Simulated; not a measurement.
# KCdF3 (Pm-3m): following an unstable mode, part 2 of 2

Aim: this structure of KCdF3 (Pm-3m) is to be tested for unstable modes, and one is followed downhill.

DFT PBEsol, scalar-relativistic, plane waves, PAW; PAW set soft_1.

So far, highest frequency on the path or at a solved wavevector (cm⁻¹): step 2 (response at finite wavevector) 509. Also lowest frequency on the path (cm⁻¹): step 2 -97.6.

## (4) The mode frozen in, largest atomic shift 0.45 Å

The atoms are moved along the unstable eigenvector, the largest shift by 0.45 Å, with the cell fixed.

File input.yaml:

```yaml
crystal:
  lattice:
    - [4.3853585298, 4.3853585298, 0.0]
    - [4.3853585298, 0.0, 4.3853585298]
    - [4.3853585298, 0.0, -4.3853585298]
  atoms:
    - { symbol: K, position: [0.0, 0.0, 0.0] }
    - { symbol: K, position: [0.0, 0.5, 0.5] }
    - { symbol: Cd, position: [0.5, 0.25, 0.75] }
    - { symbol: Cd, position: [0.5, 0.75, 0.25] }
    - { symbol: F, position: [0.4274408126, 0.5725591874, 0.0] }
    - { symbol: F, position: [0.5725591874, -0.0725591874, 0.5] }
    - { symbol: F, position: [0.0, 0.4274408126, 0.0] }
    - { symbol: F, position: [0.0, 0.0725591874, 0.5] }
    - { symbol: F, position: [0.5725591874, 0.0, 1.0] }
    - { symbol: F, position: [0.4274408126, 0.5, 0.5] }
kpoints:
  mp_grid: { grid: [6, 6, 6] }
hamiltonian:
  xc: pbesol
  pseudopotentials: { kind: paw, paw: { folder: soft_1 }, xc_functional: pbe }
scf:
  occupations: { method: gaussian, width: 0.02 }
output:
  forces: true
  stress: true
  eigenvalues: true
```

Run with:

```
$ dft run input.yaml --threads 4 --pin off --max-ram 10240MiB --backend cpu --events-out ev --progress --plain --runs-dir out
```

Numbers of over 12 decimals in the logs are rounded to 6 here.

Log:

```text
[...]
Crystal: 10 atoms, lattice volume = 168.673 Å³
Basis set: ecut = 420 eV, 3287 PW (Γ), exchange–correlation on 90×90×90 points (8 copies of the dense FFT grid, shifted against one another)
Bands: 60, of which v1, the nominal top of the filled ones, is band 50 counted from 1 (49 counted from 0)
Symmetry: 12 space group operations
[...]
k-points: 32 of 216
[...]
k-point 0: bands = [... 46 lower, 2.3528, 2.3528, 3.4572, 3.4572, 6.6199, 11.3254, 11.6736, 11.6736, ... 4 higher]
  k-point 1: bands = [... 46 lower, 2.3235, 2.3235, 3.3125, 3.3125, 6.9506, 10.7620, 11.8359, 11.8359, ... 4 higher]
  k-point 2: bands = [... 46 lower, 2.3019, 2.3019, 2.9450, 2.9450, 7.7816, 9.8833, 12.2489, 12.2489, ... 4 higher]
  k-point 31: bands = [... 46 lower, 2.3042, 2.3042, 2.9058, 2.9058, 9.2471, 9.2471, 11.5148, 11.5148, ... 4 higher]
[key lines of the parts left out:]
SCF converged after 9 iterations
Free energy (F): -24210.413978 eV
Fermi energy:    5.038572 eV
P = ⅓ Tr σ = -1.9051 GPa (-19.051 kbar)
```

Wall time 5.5 s (4 threads of Arm Neoverse V1, shared host); peak memory 0.66 GiB.

Numbers from this step:

| Item | Value |
| --- | --- |
| pressure | -1.905 GPa |
| gap on the k-mesh | 3.163 eV |
| energy from the undistorted cell | -18.05 meV/atom |

The energy, extrapolated to zero smearing, is -18.05 meV/atom against the undistorted cell.

The run ends at a pressure of -1.91 GPa, with forces up to 0.031 eV/Å.

## (5) Energy along the mode, all amplitudes (two of the runs are shown above)

An imaginary frequency means negative curvature, so the energy should fall and then rise again as anharmonic terms take over.

Numbers from this step:

```yaml
depth_at_the_lowest_point_sampled: 18.05 meV/atom
largest_atomic_shift_at_that_point: 0.45 Å
```

Energy from the parent against largest atomic shift:

```csv
largest atomic shift (Å),energy from the parent (meV/atom)
0.000,0
0.040,-0.318
0.080,-1.26
0.140,-3.70
0.220,-8.38
0.320,-14.7
0.450,-18.0
0.600,-1.43
```

Displacement at unit largest shift by atom:

```csv
atom,x (Å),y (Å),z (Å),size
K1,0.000,0.000,0.000,0.000
K2,0.000,0.000,0.000,0.000
Cd3,0.000,0.000,0.000,0.000
Cd4,0.000,0.000,0.000,0.000
F5,0.000,-0.707,0.707,1.000
F6,0.000,0.707,-0.707,1.000
F7,-0.707,0.000,-0.707,1.000
F8,0.707,0.000,0.707,1.000
F9,0.707,0.707,0.000,1.000
F10,-0.707,-0.707,0.000,1.000
```

The lowest of the steps tried is at 0.45 Å, 18.0 meV/atom below the parent; the bottom of the well need not coincide with a step.

## (6) Relaxing from the distorted cell

Starting from the lowest point found, all atoms and the cell are let go, so that strain and other modes of the same symmetry can join in.

input.yaml, as its differences from that of step 4:

```diff
@@ -22,3 +22,3 @@
 scf:
-  occupations: { method: gaussian, width: 0.02 }
+  occupations: { method: fixed }
 output:
@@ -27 +27,6 @@
   eigenvalues: true
+relax:
+  adjacent_minimum: "off"
+  f_tol: 0.002
+  max_steps: 120
+  cell: { stress_tol: 0.03 }
```

Log:

```text
[...]
Crystal: 10 atoms, lattice volume = 168.673 Å³
Basis set: ecut = 420 eV, 3287 PW (Γ), exchange–correlation on 90×90×90 points (8 copies of the dense FFT grid, shifted against one another)
Bands: 60, of which v1, the nominal top of the filled ones, is band 50 counted from 1 (49 counted from 0)
Symmetry: 12 space group operations
[...]
k-points: 32 of 216
[...]
SCF iter   1: F=—  HF=-24229.125487 eV  |F-HF|=—  |Δ(HF+E_count)|=         —  Δρ=2.11e-1  dr2=6.31e1  ethr=3.10e-3  ⟨swp⟩=4.8  Hψ=6185  notcnv=0  defer=246
[...]
SCF iter   9: F=-24210.413978 eV  HF=-24210.413978 eV  |F-HF|=1.26e-8  |Δ(HF+E_count)|=   7.87e-7  Δρ=2.30e-6  dr2=1.02e-8  ethr=1.00e-10  ⟨swp⟩=13.4  Hψ=10403  notcnv=0
SCF 1 converged in 9 iterations: F = -24210.413978 eV  dr2 = 1.02e-8
[...]
relax step   1: F+E_penalty+E_count = -24210.41397817 eV  Δ(F+E_penalty+E_count) = +0.000e0 eV  max|allowed force component| = 2.157e-2 eV/Å  Δτ_max = 0.0000 Å  P = -1.905 GPa  Ω = 168.673 Å³  (9 SCF iters, dr2 threshold 1.00e-7 eV, accepted)
Crystal: 10 atoms, lattice volume = 163.112 Å³
Basis set: ecut = 420 eV, 3185 PW (Γ), exchange–correlation on 90×90×90 points (8 copies of the dense FFT grid, shifted against one another)
[...]
iter 1 solved again at ethr=3.32e-5 eV; its pass at ethr=3.10e-3 eV (dr2=3.32e-2 eV) is discarded
[...]
SCF iter   6: F=-24210.460257 eV  HF=-24210.460256 eV  |F-HF|=4.57e-7  |Δ(HF+E_count)|=   6.26e-6  Δρ=1.36e-5  dr2=2.46e-7  ethr=1.00e-9  ⟨swp⟩=10.8  Hψ=9518  notcnv=0
SCF 2 converged in 6 iterations: F = -24210.460257 eV  dr2 = 2.46e-7
[...]
relax step   2: F+E_penalty+E_count = -24210.46025655 eV  Δ(F+E_penalty+E_count) = -4.628e-2 eV  max|allowed force component| = 7.688e-4 eV/Å  Δτ_max = 0.0083 Å  P = +0.044 GPa  Ω = 163.112 Å³  energy of the carried Pulay correction = +9.764e-3 eV  (6 SCF iters, dr2 threshold 1.00e-6 eV, accepted)
Crystal: 10 atoms, lattice volume = 163.072 Å³
Basis set: ecut = 420 eV, 3197 PW (Γ), exchange–correlation on 90×90×90 points (8 copies of the dense FFT grid, shifted against one another)
[...]
SCF iter   5: F=-24210.460752 eV  HF=-24210.460752 eV  |F-HF|=1.88e-8  |Δ(HF+E_count)|=   3.26e-7  Δρ=3.06e-6  dr2=1.50e-8  ethr=3.50e-11  ⟨swp⟩=8.8  Hψ=9485  notcnv=0
SCF 3 converged in 5 iterations: F = -24210.460752 eV  dr2 = 1.50e-8
relax step   3: F+E_penalty+E_count = -24210.46075188 eV  Δ(F+E_penalty+E_count) = -4.953e-4 eV  max|allowed force component| = 1.208e-3 eV/Å  Δτ_max = 0.0014 Å  P = +0.013 GPa  Ω = 163.072 Å³  energy of the carried Pulay correction = +9.835e-3 eV  (5 SCF iters, dr2 threshold 3.50e-8 eV, accepted)
[...]
relax step   4: F+E_penalty+E_count = -24210.45320251 eV  Δ(F+E_penalty+E_count) = +7.549e-3 eV  max|allowed force component| = 1.184e-3 eV/Å  Δτ_max = 0.0000 Å  P = -0.091 GPa  Ω = 163.072 Å³  stress off target by 1.56e-1 GPa  SCF on the basis re-selected at this cell (its energy is not comparable with the rows above)  (6 SCF iters)
[...]
relax step   5: F+E_penalty+E_count = -24210.45405202 eV  Δ(F+E_penalty+E_count) = -8.495e-4 eV  max|allowed force component| = 1.051e-3 eV/Å  Δτ_max = 0.0028 Å  P = +0.006 GPa  Ω = 162.723 Å³  energy of the carried Pulay correction = +6.294e-4 eV  (5 SCF iters, dr2 threshold 6.10e-8 eV, accepted)
[...]
SCF iter   6: F=-24210.453434 eV  HF=-24210.453434 eV  |F-HF|=3.64e-12  |Δ(HF+E_count)|=  1.71e-10  Δρ=4.25e-8  dr2=1.71e-12  ethr=1.00e-12  ⟨swp⟩=12.7  Hψ=9804  notcnv=0
SCF 6 converged in 6 iterations: F = -24210.453434 eV  dr2 = 1.71e-12
relax step   6: F+E_penalty+E_count = -24210.45343384 eV  Δ(F+E_penalty+E_count) = +6.182e-4 eV  max|allowed force component| = 1.045e-3 eV/Å  Δτ_max = 0.0000 Å  P = +0.001 GPa  Ω = 162.723 Å³  stress off target by 2.44e-3 GPa  SCF on the basis re-selected at this cell (its energy is not comparable with the rows above)  (6 SCF iters)
[...]
SCF converged after 6 iterations
Free energy (F): -24210.453434 eV
[...]
Internal energy: -24210.453434 eV  (E = F + TS)
E sigma→0 (E₀):  -24210.453434 eV
Fermi energy:    3.940247 eV
[...]
--- Forces (eV/Å), atoms counted from 1 ---
  atom   1  K      0.00000000    -0.00000000     0.00000000
  atom   2  K      0.00000000     0.00000000     0.00000000
  atom   3  Cd    -0.00000000    -0.00000000     0.00000000
  atom   4  Cd     0.00000000    -0.00000000    -0.00000000
  atom   5  F      0.00000000    -0.00104490     0.00104490
  atom   6  F      0.00000000     0.00104490    -0.00104490
  atom   7  F     -0.00104490    -0.00000000    -0.00104490
  atom   8  F      0.00104490    -0.00000000     0.00104490
  atom   9  F      0.00104490     0.00104490    -0.00000000
  atom  10  F     -0.00104490    -0.00104490     0.00000000
  max |Σ_I F_I| component: 4.34e-19 eV/Å
--- Stress (GPa, compression-positive) ---
        0.001277       0.001165       0.001165
        0.001165       0.001277      -0.001165
        0.001165      -0.001165       0.001277
  P = ⅓ Tr σ = 0.0013 GPa (0.013 kbar)
--- Band table (eV; the first three rows and the last of 32) ---
  k-point 0: bands = [... 46 lower, 2.6765, 2.6765, 3.9402, 3.9402, 7.1408, 11.6801, 12.1907, 12.1907, ... 6 higher]
  k-point 1: bands = [... 46 lower, 2.6504, 2.6504, 3.7873, 3.7873, 7.4872, 11.2583, 12.3519, 12.3519, ... 6 higher]
  k-point 2: bands = [... 46 lower, 2.6611, 2.6611, 3.3953, 3.3953, 8.3520, 10.4613, 12.7573, 12.7573, ... 6 higher]
  k-point 31: bands = [... 46 lower, 2.6724, 2.6724, 3.3588, 3.3588, 9.8264, 9.8264, 12.0621, 12.0621, ... 6 higher]
--- Relaxed structure (4 steps of the walk, 4 accepted, 2 SCFs on fresh bases) ---
  F+E_penalty+E_count = -24210.45343384 eV   max|allowed force component| = 1.045e-3 eV/Å   (the final SCF, on the basis selected at the relaxed cell)
  cell:  # Å, volume = 162.7228 Å³
    - [4.369164, 4.369164, 0.0]
    - [4.369164, 0.0, 4.369164]
    - [4.297776, 0.071388, -4.297776]
  atoms:
    - { symbol: K, position: [0, 0, 0] }
    - { symbol: K, position: [0, 0.500000, 0.500000] }
    - { symbol: Cd, position: [0.5, 0.250000, 0.750000] }
    - { symbol: Cd, position: [0.500000, 0.750000, 0.25] }
    - { symbol: F, position: [0.425414, 0.574586, 0.0] }
    - { symbol: F, position: [0.574586, -0.074586, 0.500000] }
    - { symbol: F, position: [0.0, 0.425414, 0.0] }
    - { symbol: F, position: [1.734723475976807e-18, 0.074586, 0.5] }
    - { symbol: F, position: [0.574586, -1.1102230246251565e-16, 1.000000] }
    - { symbol: F, position: [0.425414, 0.5, 0.500000] }
```

Elapsed: 30 s, on 4 threads; peak memory 0.69 GiB.

The steps of the relaxation:

```csv
step,energy less that of the first step (eV),largest force component (eV/Å),pressure (GPa),volume (Å³)
1,0.0000,0.0216,-1.91,168.67
2,-0.0463,0.0008,0.04,163.11
3,-0.0468,0.0012,0.01,163.07
4*,-0.0392,0.0012,-0.09,163.07
5,-0.0401,0.0011,0.01,162.72
6*,-0.0395,0.0010,0.00,162.72
```

Relaxation steps marked * repeat the geometry before them on a plane-wave basis chosen anew for their cell, so energy and pressure can jump there.

Forces are held to the 12 operations that the run works with; a distortion that breaks them can't arise in this run.

```csv
"conventional cell, symmetrised",before,after,change
a (Å),6.202,6.179,-0.4 %
b (Å),6.202,6.179,-0.4 %
c (Å),15.191,14.764,-2.8 %
volume (Å³/atom),16.87,16.27,-3.5 %
```

The atoms that moved most (Å, as changes of fractional coordinates times the final cell):

```csv
atom,dx,dy,dz,length
F9,0.009,0.009,0.000,0.013
F8,0.009,0.000,0.009,0.013
F7,-0.009,0.000,-0.009,0.013
F10,-0.009,-0.009,0.000,0.013
F6,0.000,0.009,-0.009,0.013
F5,0.000,-0.009,0.009,0.013
```

Numbers from this step:

- pressure: 0.001277 GPa
- gap on the k-mesh: 3.201 eV
- volume per atom: 16.27 Å³

The distorted start has space group R-3c; the relaxation ends in R-3c.

## (7) The new phase in its own primitive cell

The relaxed structure is symmetrised, reduced to its primitive cell and relaxed tightly, as its phonons need.

input.yaml, the sections that differ from step 6:

```yaml
crystal:
  lattice:
    - [3.0894654776, 1.7837037251, 4.9214289617]
    - [-3.0894654776, 1.7837037251, 4.9214289617]
    - [0.0, -3.5674074503, 4.9214289617]
  atoms:
    - { symbol: K, position: [0.75, 0.75, 0.75] }
    - { symbol: K, position: [0.25, 0.25, 0.25] }
    - { symbol: Cd, position: [0.5, 0.5, 0.5] }
    - { symbol: Cd, position: [0.0, 0.0, 0.0] }
    - { symbol: F, position: [0.75, 0.1754144368, 0.3245855632] }
    - { symbol: F, position: [0.25, 0.8245855632, 0.6754144368] }
    - { symbol: F, position: [0.1754144368, 0.3245855632, 0.75] }
    - { symbol: F, position: [0.8245855632, 0.6754144368, 0.25] }
    - { symbol: F, position: [0.3245855632, 0.75, 0.1754144368] }
    - { symbol: F, position: [0.6754144368, 0.25, 0.8245855632] }
relax:
  adjacent_minimum: "off"
  f_tol: 0.001
  max_steps: 60
  cell: { stress_tol: 0.01 }
# kpoints, hamiltonian, scf, output: as in step 6
```

Log:

```text
[...]
Crystal: 10 atoms, lattice volume = 162.723 Å³
Basis set: ecut = 420 eV, 3197 PW (Γ), exchange–correlation on 90×90×90 points (8 copies of the dense FFT grid, shifted against one another)
Bands: 60, of which v1, the nominal top of the filled ones, is band 50 counted from 1 (49 counted from 0)
Symmetry: 12 space group operations
[...]
k-points: 32 of 216
[...]
- { symbol: K, position: [0.25, 0.25, 0.250000] }
    - { symbol: Cd, position: [0.5, 0.5, 0.500000] }
    - { symbol: Cd, position: [0, 0, 0] }
    - { symbol: F, position: [0.75, 0.175332, 0.324668] }
    - { symbol: F, position: [0.250000, 0.824668, 0.675332] }
    - { symbol: F, position: [0.175332, 0.324668, 0.75] }
    - { symbol: F, position: [0.824668, 0.675332, 0.250000] }
    - { symbol: F, position: [0.324668, 0.750000, 0.175332] }
    - { symbol: F, position: [0.675332, 0.250000, 0.824668] }
[key lines of the parts left out:]
SCF converged after 4 iterations
Free energy (F): -24210.453428 eV
Fermi energy:    3.940223 eV
P = ⅓ Tr σ = 0.0009 GPa (0.009 kbar)
```

The job ended after 14 s (4 threads; peak memory 0.68 GiB; 55 s of CPU time).

Little changed from the start: no atom moved by 0.005 Å and no cell edge by 0.1 %.

Numbers from this step:

```yaml
pressure: 9.09e-4 GPa
direct_gap_on_mesh: 3.201 eV
```

The largest force component left is 0.83 meV/Å and the pressure is 0.001 GPa, within the tolerances set. The cell now holds 16.27 Å³/atom.

## (8) What came out

* unstable mode of the parent: q = (-0.5, -0.5, -0.5), 98i cm⁻¹
* depth at the lowest point sampled: 18.0 meV/atom
* largest atomic shift at that point: 0.45 Å
* space group reached (within 0.01 Å): R-3c
* energy gained over the parent (first relaxation, on the mesh of the frozen mode): 22.0 meV/atom
* volume per atom, phase reached: 16.3 Å³
* gap on the k-mesh, phase reached: 3.20 eV

**Reading.** Along this mode the structure falls into R-3c, 22.0 meV/atom below the parent. At the parent's cell the well is 18.05 meV/atom deep on the steps tried, with its lowest point at a shift of 0.45 Å. Relaxing atoms and cell changes the gain by +3.95 meV/atom against the lowest step (energies at zero smearing). The modes of the phase reached were not computed on this path. Of the 4 patterns followed to their end from this parent, this one ends 2.11 meV/atom above the lowest, Imma. Another end point lies within 1 meV/atom; how such a difference moves with mesh and cutoff was not tested. Each path keeps the symmetry of its pattern, so a lower phase may lie along a pattern not tried. The PAW files were made for PBE and serve the other functionals too.

[Logs are printed without paths, hosts, clocks, repeated set-up lines and the standing remarks that a program may print on its own settings, such as how far it seeks lower states.]

[Hosts, paths, dates, database ids (printed as entryN), source tags and the programs' standing remarks are cut or masked in the printed files.]
